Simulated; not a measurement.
Entries from a set of simulations; values are calculated unless marked as measured.

```cif
data_v
_symmetry_space_group_name_H-M 'Im-3m'
_symmetry_Int_Tables_number 229
_cell_length_a 2.9969
_cell_length_b 2.9969
_cell_length_c 2.9969
_cell_angle_alpha 90.000
_cell_angle_beta 90.000
_cell_angle_gamma 90.000
_cell_volume 26.92
loop_
_atom_site_label
_atom_site_type_symbol
_atom_site_symmetry_multiplicity
_atom_site_Wyckoff_symbol
_atom_site_fract_x
_atom_site_fract_y
_atom_site_fract_z
_atom_site_occupancy
V1 V 2 a 0.00000 0.00000 0.00000 1
_calc_subject 'V (bcc) as a reference phase'
_calc_method 'plane-wave PAW DFT, PBE; relaxation of a reference phase for chemical potentials; PAW set soft_1'
_calc_program 'unnamed code'
_calc_settings 'cutoff 420 eV, 18×18×18 k-mesh, smearing width 0.05 eV, PAW set soft 1'
_calc_cost '1 run, 5.4 s in all on 2 threads of Arm Neoverse V2, shared host (the runs of this entry)'
_calc_notes 'This run has no spin polarisation, although V can carry a moment.'
_calc_volume_per_atom_start_and_end '13.83 and 13.46 Å³'
_calc_cell_vectors_at_the_end_lengths '2.595, 2.595, 2.595 Å'
```

[Logs are printed without paths, hosts, clocks, repeated set-up lines and the standing remarks that a program may print on its own settings, such as how far it seeks lower states.]

[Hosts, paths, dates, database ids (printed as entryN), source tags and the programs' standing remarks are cut or masked in the printed files.]
